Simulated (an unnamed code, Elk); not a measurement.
**Energy-loss spectra of InF (model structure) at finite momentum**

What would EELS show for InF (model structure) at finite q? The structure is a model built here, which may or may not match a known phase. It was built so: All Cl replaced by F and Tl replaced by In in the Pm-3m structure of TlCl. The cell is first relaxed with the unnamed code.

Method: DFT, PBE, all-electron APW+lo, Dirac cores, scalar-relativistic bands, RPA, finite momentum transfer, in Elk 11.2.3 (patched build).

## (1) Starting point

It takes space group Pm-3m (No. 221, cubic). Conventional cell: a = 3.163 Å, b = 3.163 Å, c = 3.163 Å, α = 90.00°, β = 90.00°, γ = 90.00°. Nearest to In lie 8 F at 2.74 Å. F has 8 In at 2.74 Å nearest. All Cl replaced by F and Tl replaced by In in the Pm-3m structure of TlCl. Farther neighbours and most contacts between anions are not listed.

## (2) Relaxation

The structure was built or cut out here, so it is relaxed before any spectrum is computed.

This step: DFT, PBE, plane-wave PAW, default files, scalar-relativistic, relaxation (unnamed code).

Contents of input.yaml:

```yaml
crystal:
  lattice:
    - [3.16343806, 0.0, 0.0]
    - [0.0, 3.16343806, 0.0]
    - [0.0, 0.0, 3.16343806]
  atoms:
    - { symbol: In, position: [0.0, 0.0, 0.0] }
    - { symbol: F, position: [0.5, 0.5, 0.5] }
kpoints:
  mp_grid: { grid: [7, 7, 7] }
scf:
  occupations: { method: fermi_dirac, width: 0.05 }
hamiltonian:
  xc: pbe
output:
  forces: true
  stress: true
relax:
  f_tol: 0.02
  max_steps: 50
  cell: {}
```

Launch:

```sh
> dft run input.yaml --threads 4 --pin off --max-ram 8192MiB --backend cpu --events-out ev --progress --plain --runs-dir out
```

Numbers of over 12 decimals in the logs are rounded to 6 here.

What it wrote:

```text
Engine: dft, aarch64-unknown-linux-gnu
Pseudopotentials: kind: paw
Pseudopotential: In, paw, valence charge 13, recommended cutoff 420 eV (normal), In.paw
Pseudopotential: F, paw, valence charge 7, recommended cutoff 420 eV (normal), F.paw
Functional definition: PBE
  parameter kappa = 0.804
  parameter beta = 0.066725
  exchange = pbe_x(kappa = kappa, mu = beta*pi^2/3)
[...]
P = ⅓ Tr σ = -0.0066 GPa (-0.066 kbar)
--- Relaxed structure (6 steps of the walk, 6 accepted, 2 SCFs on fresh bases) ---
  F+E_penalty+E_count = -6406.35654667 eV   max|allowed force component| = 1.989e-30 eV/Å   (the final SCF, on the basis selected at the relaxed cell)
  cell:  # Å, volume = 38.1162 Å³
    - [3.365400, 0, 0]
    - [0, 3.365400, 0.0]
    - [0, 0.0, 3.365400]
  atoms:
    - { symbol: In, position: [0, 0, 0] }
    - { symbol: F, position: [0.5, 0.5, 0.5] }
[key lines of the parts left out:]
SCF converged after 6 iterations
Free energy (F): -6406.356547 eV
Fermi energy:    7.307433 eV
```

It took 1.7 s on 4 threads of Arm Neoverse V2, shared host; peak memory 0.3 GiB; 5.1 s of CPU time.

Relaxation path:

```csv
step,energy less that of the first step (eV),largest force component (eV/Å),pressure (GPa),volume (Å³)
1,0.0000,0.0000,11.49,31.66
2,-0.1539,0.0000,0.59,36.52
3,-0.1538,0.0000,0.09,36.82
4,-0.1537,0.0000,0.00,36.88
5*,-0.1870,0.0000,1.39,36.88
6,-0.1894,0.0000,0.37,37.74
7,-0.1886,0.0000,-0.03,38.12
8*,-0.1921,0.0000,-0.01,38.12
```

Relaxation steps marked * repeat the geometry before them on a plane-wave basis chosen anew for their cell, so energy and pressure can jump there.

The run keeps the 48 symmetry operations that it works with, so distortions that break them were not tested.

```csv
"conventional cell, symmetrised",before,after,change
a (Å),3.163,3.365,+6.4 %
b (Å),3.163,3.365,+6.4 %
c (Å),3.163,3.365,+6.4 %
volume (Å³/atom),15.83,19.06,+20.4 %
```

Final coordinates:

```cif
data_structure
_symmetry_space_group_name_H-M 'P 1'
_symmetry_Int_Tables_number 1
_cell_length_a 3.3654
_cell_length_b 3.3654
_cell_length_c 3.3654
_cell_angle_alpha 90.000
_cell_angle_beta 90.000
_cell_angle_gamma 90.000
_cell_volume 38.12
loop_
_atom_site_label
_atom_site_type_symbol
_atom_site_fract_x
_atom_site_fract_y
_atom_site_fract_z
_atom_site_occupancy
In1 In 0.00000 0.00000 0.00000 1
F2 F 0.50000 0.50000 0.50000 1
```

The relaxation ends with a pressure of -0.01 GPa.

## (3) Ground state

The self-consistent density comes first; it also tells whether there is a gap, which decides the occupations and the need for a Drude term.

This step: DFT, PBE, all-electron APW+lo, Dirac cores, scalar-relativistic bands, ground state (Elk 11.2.3 (patched build)).

Contents of elk.in:

```
tasks
  0
  120

xctype
  20

nempty
  14

lorbcnd
  .true.

rgkmax
  7.0

swidth
  0.0018375

maxscl
  100

epsengy
  1e-05

sppath
  './'

avec
  6.359684083442 0.000000000000 0.000000000000
  0.000000000000 6.359684083442 0.000000000000
  0.000000000000 0.000000000000 6.359684083442

atoms
  2
  'In.in'
  1
  1.000000000000 0.000000000000 1.000000000000   0.000 0.000 0.000
  'F.in'
  1
  0.500000000000 0.500000000000 0.500000000000   0.000 0.000 0.000

ngridk
  10 10 10
```

Launch:

```sh
> OMP_NUM_THREADS=4 elk
```

What it wrote:

```text
┌─────────────────────────┐
│ Elk code version 11.2.3 │
└─────────────────────────┘

All units are atomic (Hartree, Bohr, etc.)

┌─────────────────────────────────────────────────┐
│ Ground-state run starting from atomic densities │
└─────────────────────────────────────────────────┘

Lattice vectors :
   6.359684083       0.000000000       0.000000000
   0.000000000       6.359684083       0.000000000
   0.000000000       0.000000000       6.359684083

Reciprocal lattice vectors :
  0.9879712930       0.000000000       0.000000000
[...]
interstitial                :    1.925827362
 muffin-tins (core leakage)
  species : 1 (In)
   atom 1                    :    47.15731050     (  0.1268639432E-03)
  species : 2 (F)
   atom 1                    :    8.916862141     ( -0.2954234097E-06)
 total in muffin-tins        :    56.07417264
 total calculated charge     :    57.99994862
 total charge                :    58.00000000
 error                       :   0.5137569261E-04

┌──────────────────────────────┐
│ Self-consistent loop stopped │
└──────────────────────────────┘

Warning : core states of species 1 leak from the muffin-tin :   0.1268639432E-03

Wrote STATE.OUT
[key lines of the parts left out:]
total energy                :     -5983.1728408223
```

Read-outs, printed or worked out from the files:

| Quantity | Value |
| --- | --- |
| total energy | -5983 Ha |
| Fermi energy | 3.100 eV |
| DOS at the Fermi level | 0.06406 states/eV/cell |

There are states at the Fermi level within the smearing, so the occupations stay smeared.

## (4) Loss at finite momentum

The inverse dielectric function at finite momentum is what electrons and inelastic X-rays measure.

This step: DFT, PBE, all-electron APW+lo, Dirac cores, scalar-relativistic bands, RPA, finite momentum transfer (Elk 11.2.3 (patched build)).

elk.in, as its differences from that of step 3:

```diff
@@ -1,4 +1,12 @@
 tasks
-  0
-  120
+  320
+
+fxctype
+  1
+
+gmaxrf
+  2.2
+
+vecql
+  0.200000000000 0.000000000000 0.000000000000
 
@@ -17,9 +25,7 @@
 swidth
-  0.0018375
+  0.0036749
 
-maxscl
-  100
-
-epsengy
-  1e-05
+wplot
+  400 100 0
+  0.0 1.10248
```

Launch:

```sh
> OMP_NUM_THREADS=4 elk
```

What it wrote:

```text
┌─────────────────────────────────┐
│ Elk code version 11.2.3 started │
└─────────────────────────────────┘

Info(readinput): the functional depends on the density's gradient
 muffin-tin radial points multiplied by    2.00000
 (not where nrmtscf is given)

┌────────────────────┐
│ Current task : 320 │
└────────────────────┘

Info(tddftlr):
 Dielectric tensor written to EPSILON_TDDFT.OUT
 Inverse written to EPSINV_TDDFT.OUT
 q-vector (lattice coordinates) :
  0.2000000000       0.000000000       0.000000000
 q-vector length :   0.1975942586

┌──────────────────┐
│ Elk code stopped │
└──────────────────┘
```

Read-outs, printed or worked out from the files:

- centre of weight of the strongest loss peak in the window: 11.27 eV

The loss function −Im 1/ε(q,E), q = 0.37 Å⁻¹ has structure finer than the step of the table below, so its rows give means over 0.5 eV, whole bins alone (the curve runs from 0.075 to 29.9 eV). Peaks (eV: height): 11.10: 2.05, 12.68: 0.943, 18.15: 1.02, 19.50: 0.835, 22.43: 0.662.

|q| = 0.37 Å⁻¹. The momentum lies along (1.00, 0.00, 0.00); sum at mesh points, not converged in k. Table of loss function −Im 1/ε(q,E), q = 0.37 Å⁻¹ by energy loss; means over each step:

```csv
energy loss (eV),"loss function −Im 1/ε(q,E), q = 0.37 Å⁻¹"
0.5,0.00271
1.0,0.0178
1.5,0.0118
2.0,0.00781
2.5,0.0236
3.0,0.0632
3.5,0.0718
4.0,0.0867
4.5,0.126
5.0,0.198
5.5,0.224
6.0,0.273
6.5,0.209
7.0,0.311
7.5,0.294
8.0,0.495
8.5,0.548
9.0,0.630
9.5,0.706
10.0,0.898
10.5,0.939
11.0,1.55
11.5,1.38
12.0,0.972
12.5,0.812
13.0,0.574
13.5,0.472
14.0,0.420
14.5,0.379
15.0,0.420
15.5,0.543
16.0,0.531
16.5,0.535
17.0,0.720
17.5,0.770
18.0,0.916
18.5,0.522
19.0,0.568
19.5,0.734
20.0,0.423
20.5,0.385
21.0,0.514
21.5,0.449
22.0,0.466
22.5,0.617
23.0,0.469
23.5,0.325
24.0,0.278
24.5,0.269
25.0,0.271
25.5,0.352
26.0,0.397
26.5,0.400
27.0,0.360
27.5,0.315
28.0,0.352
28.5,0.355
29.0,0.327
29.5,0.316
```

## (5) What came out

```yaml
centre_of_weight_of_the_strongest_loss_peak_in_the_window: 11.3 eV
```

**Reading.** At q = 0.37 Å⁻¹ the loss function has distinct maxima near 11.1 eV, 12.2 eV, 12.7 eV and 18.1 eV. Heights and fine structure depend on the k-mesh and the broadening typed. The window ends at 30 eV, and stronger loss can lie above it. 

[Machine, clock and banner lines and Python warnings are left out of the logs.]

[Logs are printed without paths, hosts, clocks, repeated set-up lines and the standing remarks that a program may print on its own settings, such as how far it seeks lower states.]

[Hosts, paths, dates, database ids (printed as entryN), source tags and the programs' standing remarks are cut or masked in the printed files.]
